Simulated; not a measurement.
# Sb_O in SrO (Fm-3m), charge +1, part 2 of 2

How does the lattice of SrO (Fm-3m) respond to Sb_O at charge +1, and which states lie at the filling edge? The model is a cell of 54 host atoms with 1 O taken out and 1 Sb put in.

Plane-wave PAW DFT, r2SCAN; relaxation and single points of a defect supercell at fixed charge in a uniform background.

So far: The starting structure; Relaxation, r2SCAN.

## 3. Levels and charges at this geometry

Level of this step: plane-wave PAW DFT, r2SCAN; single point of a charged defect supercell on the structure relaxed with r2SCAN; PAW set soft_1.

Defect states can disperse in a cell of this size, so the energy is taken again at a 2×2×2 shifted mesh, on the relaxed structure. This run also reports how far each state near the gap is spread.

The sampling is now a 2×2×2 shifted mesh.

qp1.point/input.yaml reads:

```yaml
crystal:
  checkpoint: "../qp1.relax_smeared.run"
  host: checkpoint
total_charge: 1
basis:
  ecutwfc: 500
  xc_grid: 2
hamiltonian:
  xc: r2scan
  pseudopotentials: { kind: paw, paw: { folder: soft_1 } }
kpoints:
  mp_grid: { grid: [2, 2, 2], shift: [0.5, 0.5, 0.5] }
scf:
  occupations: { method: fermi_dirac, width: 0.01 }
  max_iter: 60
output:
  forces: true
  eigenvalues: true
  charged_corrections:
    epsilon: 3.86
    static_epsilon: 21.43
    defect_position: [0.666667, 0.666667, 0.333333]
  eigenstates: { localisation: true }
  populations: true
  band_densities: [{ bands: [v1, v1] }, { bands: [c1, c1] }]
  write_density: true
  write_potential: true
  volumetric_format: npy
checkpoint:
  read: "../qp1.relax_smeared.run"
  write: "../qp1.point.run"
  compress: false
  write_wavefunctions: false
  write_every: 100000
```

The run is started by

```
$ dft run input.yaml --threads 4 --pin off --max-ram 15073MiB --backend cpu --events-out ev --progress --plain --runs-dir out
```

Numbers of over 12 decimals in the logs are rounded to 6 here.

The log of the run:

```text
[...]
crystal.checkpoint: the structure is that of <dir>, a `relax` run, at its step 6: its result, under r2scan at a charge of 1 e; 54 atoms read, 0 with a starting moment; crystal.structure_sha256 for this input is
[...]
Crystal: 54 atoms, lattice volume = 927.516 Å³
Basis set: ecut = 500 eV, 23505 PW (Γ), exchange–correlation on 160×160×160 points (8 copies of the dense FFT grid, shifted against one another)
Bands: 274, of which v1, the nominal top of the filled ones, is band 220 counted from 1 (219 counted from 0)
Symmetry: 1 space group operations
[...]
k-points: 4 of 8 (time reversal used)
[...]
Stability of the state it starts from, as read at its close in the unpolarized treatment: not read negative (Ritz values of 1 − χ₀K, real part plus size of imaginary part, from 1.1 to 1.3, by its mixing steps under no symmetry)
[...]
SCF iter  11: F=-117363.367375 eV  HF=-117363.367375 eV  |F-HF|=1.77e-8  |Δ(HF+E_count)|=   1.70e-8  Δρ=1.61e-6  dr2=3.36e-8  dr2_τ=1.11e-9  ethr=2.27e-11  ⟨swp⟩=7.5  Hψ=7408  notcnv=0
SCF 1 converged in 11 iterations: F = -117363.367375 eV  dr2 = 3.36e-8
[...]
SCF converged after 11 iterations
Free energy (F): -117363.367375 eV
[...]
Internal energy: -117363.344737 eV  (E = F + TS)
E sigma→0 (E₀):  -117363.356056 eV
Entropy (-TS):   -0.022638 eV (-0.419 meV/atom)
Fermi energy:    8.801385 eV
[...]
--- Forces (eV/Å), atoms counted from 1 ---
  atom   1  Sr    -0.00531801    -0.00581741     0.00451648
  atom   2  O     -0.00789342     0.00291289    -0.00580188
  [... 7 atoms left out ...]
  atom  10  O     -0.00960126     0.01063739    -0.00023452
  [... 3 atoms left out ...]
  atom  14  O     -0.01068438    -0.00200820     0.00917231
  [... 12 atoms left out ...]
  atom  27  Sr     0.02694190     0.00977215    -0.01049067
  [... 3 atoms left out ...]
  atom  31  Sr     0.01629851    -0.00789301     0.00769985
  [... 1 atom left out ...]
  atom  33  Sr     0.01660502    -0.01603067    -0.02543499
  [... 4 atoms left out ...]
  atom  38  O      0.00092248    -0.00805679     0.00819288
  [... 4 atoms left out ...]
  atom  43  Sr    -0.00492561     0.01339230     0.01458022
  [... 1 atom left out ...]
  atom  45  Sr    -0.00818010     0.00877640    -0.01530081
  [... 3 atoms left out ...]
  atom  49  Sr    -0.00991637    -0.01323504     0.00734633
  [... 2 atoms left out ...]
  atom  52  Sb    -0.01062323     0.00408273     0.00668377
  [... 2 atoms left out ...]
  max |Σ_I F_I| component: 3.66e-3 eV/Å
--- Charged-cell corrections in eV (Makov–Payne, q = +1.000 e, ε = 3.860 of the electrons, 21.430 with the ions) ---
[...]
E_corr1          = +0.552417  (monopole, q²α_M/2εL)
  F Makov-Payne    = n/a  (the rows are of the electrons' constant alone; dft place-levels tells what screens the charge)
[...]
--- Band table (eV) ---
[...]
[... further k-points left out ...]
--- Löwdin populations: 54 sites ---
  site symbol       q [e]
     0     Sr      8.3264
     1      O      7.3670
  [... 7 atoms left out ...]
     9      O      7.3496
  [... 3 atoms left out ...]
    13      O      7.3495
  [... 12 atoms left out ...]
    26     Sr      8.3189
  [... 3 atoms left out ...]
    30     Sr      8.3190
  [... 1 atom left out ...]
    32     Sr      8.3187
  [... 4 atoms left out ...]
    37      O      7.3496
  [... 4 atoms left out ...]
    42     Sr      8.3189
  [... 1 atom left out ...]
    44     Sr      8.3192
  [... 3 atoms left out ...]
    48     Sr      8.3190
  [... 2 atoms left out ...]
    51     Sb     16.0239
  [... 2 atoms left out ...]
  spilling = 0.017674 (of n_electrons = 440.000000)
--- Band densities, each state counted as filled ---
  window                                       electrons  max residual (eV)  cut levels
  bands: [v1, v1]                               2.000000             2.0e-8           1
  bands: [c1, c1]                               2.000000             2.0e-8           1
```

Run time: 2.4 min. Hardware: 4 threads of Arm Neoverse V2, shared host; peak memory 5.8 GiB.

The column dr2 measures how far the density is from self-consistency, as an energy; F and HF (Harris–Foulkes) agree once it is small.

Under r2SCAN at a 2×2×2 shifted mesh the largest force component on this structure is 0.03 eV/Å.

From eigenstates.tsv, first k-point; energies on the run's zero. The participation number counts the atoms that a state is spread over, of 54; bands count from 0.

```
spin  band  energy (eV)  occupation  participation  largest share on  share
both   213        7.693        2.00           16.9               O42   0.09
both   214        7.701        2.00           18.3               O18   0.10
both   215        7.702        2.00           18.4               O26   0.09
both   216        7.777        2.00           17.4               O44   0.08
both   217        7.777        2.00           17.3                O4   0.08
both   218        8.781        1.76            3.7              Sb52   0.51
both   219        8.831        0.10            3.8              Sb52   0.50
both   220        8.832        0.09            3.8              Sb52   0.50
both   221       12.010        0.00           48.2              Sr31   0.03
both   222       12.011        0.00           48.3              Sr43   0.03
both   223       12.161        0.00           47.4              Sb52   0.04
```

Löwdin populations of the atoms near the centre, and their excess over far atoms of the same element, which can also hold differences between inequivalent host sites (the log counts sites from 0):

```
atom  distance from the centre (Å)  electrons  excess
Sb52                          0.01     16.024       -
Sr49                          2.90      8.319  -0.006
Sr45                          2.90      8.319  -0.006
Sr43                          2.90      8.319  -0.007
Sr33                          2.90      8.319  -0.007
Sr27                          2.91      8.319  -0.007
Sr31                          2.91      8.319  -0.007
 O14                          3.67      7.350  -0.019
```

Valence density in the ac plane at fractional y = 0.667, through the centre, with atoms of O and Sb within 0.45 Å of it. It is the smooth field of the valence electrons, not physical close to the nuclei.

Ten steps, logarithmic in the rise over the least value, from '0' (0 e/Å³) to '9' (12 e/Å³), each cell a mean:
```
8752000136776310002578641000146
5542100012454310000245532000013
1221000000122110000012221000000
0000000000000000000000000000000
0000000111000000001100000000110
2100001233210000013332100001233
5310001356642000024675310001356
8641000258874200014788631001368
8752000136775310002478642000146
5542100012454210000134432000013
1221000000112100000001111000000
0000000000000000000000000000000
0000000010000000112211000000110
2100001233210001123443110001233
6420001356642000235786421001356
8741001258874100125899742101358
8752100136875210013689853100136
4542100012454210001356643100012
1221000000122100000122322100000
0000000000000000000001111100000
0000000010000000000000000000000
2100001233210000012321000001233
5310001356642000024665210001356
8641000257874200014788520001368
```
Columns run along a (10.9 Å), rows up along c (10.9 Å). Atoms in or near the plane, at fractional coordinates: O at (0.00, 0.00), O at (0.00, 0.33), O at (0.00, 0.67), O at (0.33, 0.00), O at (0.33, 0.33), O at (0.33, 0.67), O at (0.67, 0.00), Sb at (0.67, 0.33), O at (0.67, 0.67).

Electrostatic potential energy in the ac plane at fractional y = 0.667, through the centre, with atoms of O and Sb within 0.45 Å of it. With pseudopotentials it is smooth inside the atoms' cores, unlike the true potential.

Ten even steps from '0' (-29 eV) to '9' (13 eV), each cell a mean:
```
0169999995104999999610289999983
7689999999867999999986699999999
9999999999999999989999999998999
9999999999999999999999999999999
9999999999999999999999999999999
9999999999999989999999999999999
5999999962479999998325999999953
0389999960017999998200499999940
0169999995114999999720289999983
7689999999878999999997799999999
9999999899999999999999999998999
9999999999999999999999999999999
9999999999999999988889999999999
9999999999999999874347899999999
4899999963489999861001589999952
0289999950028999972000058999950
0159999994005999985100027999994
7689999999768999998631136899999
9999999999999999999987678999999
9999999999999999999999999999999
9999999999999999999999999999999
9999999999999989999999999999999
5899999973479999998447999999953
0389999960017999998200699999940
```
Columns run along a (10.9 Å; values clipped at the 3rd and 97th percentile), rows up along c (10.9 Å). Atoms in or near the plane, at fractional coordinates: O at (0.00, 0.00), O at (0.00, 0.33), O at (0.00, 0.67), O at (0.33, 0.00), O at (0.33, 0.33), O at (0.33, 0.67), O at (0.67, 0.00), Sb at (0.67, 0.33), O at (0.67, 0.67).

From the caveats of place-levels on the r2SCAN run of this state at a 2×2×2 shifted mesh, each cut to its opening words:

- charge +1: it parts from the run at its places by a charge that spreads by about 1.9 Å along one vector (1.5 Å or more is wide), by its potential at epsilon 3.86, taken [...]
- charge +1: its alignment with the host at atomic sites is doubtful: the cell is too small to show whether the defect's potential has decayed: take a larger one

## 4. Results

```yaml
charge: +1
total_moment: none, the run has no spin polarisation
energy_over_the_lowest_state_of_this_charge_uncorrected: 0.55 eV
energy_gained_in_the_first_finished_relaxation_of_this_state_as_set_up: 5.98 eV, from the randomly displaced start
largest_displacement_from_the_ideal_sites: 0.32 Å
neighbours_of_sb52: Sr 2.90, Sr 2.90, Sr 2.90, Sr 2.90, Sr 2.90, Sr 2.90 Å
correction_by_place_levels_image_charge_and_alignment_r2scan: 0.47 eV
move_of_sb52_off_its_site: 0.01 Å
states_at_the_filling_edge: filled in part
```

At charge +1 the cell relaxes by 5.98 eV from its start (a figure that depends in part on that start) in its first finished relaxation; after the last one (r2SCAN) atoms stand up to 0.32 Å from the ideal sites. place-levels (r2SCAN) holds charge +1 at 2 μB (lowest) and 0 μB (0.54 eV over the lowest), and puts (+1/0) at 1.34 eV above the valence top, with a gap of 3.80 eV. Another run of this charge, with another spin or start, lies 0.55 eV lower under r2SCAN at a 2×2×2 shifted mesh, so this is not the ground state. The energy fell by 5.979 eV from the randomly displaced start; against the sites as typed, Sr31 ends farthest off, by 0.32 Å, once the mean shift is taken out. Under r2SCAN at a 2×2×2 shifted mesh, some levels at the filling edge are filled in part, under a smearing of 0.01 eV. Fixed occupations did not converge here, and a width of 0.01 eV did. What this leaves open: r2SCAN makes the gap too small and tends to spread out bound carriers; spin–orbit coupling, which can matter with heavy atoms, is left out.

[Logs are printed without paths, hosts, clocks, repeated set-up lines and the standing remarks that a program may print on its own settings, such as how far it seeks lower states.]

[Hosts, paths, dates, database ids (printed as entryN), source tags and the programs' standing remarks are cut or masked in the printed files.]

[A defect's name tells the site on which it was built; relaxed atoms can leave that site.]

[For some hosts the program warned that the k-mesh of the response run may be too coarse for force constants and the static dielectric constant; such warnings are not shown here.]
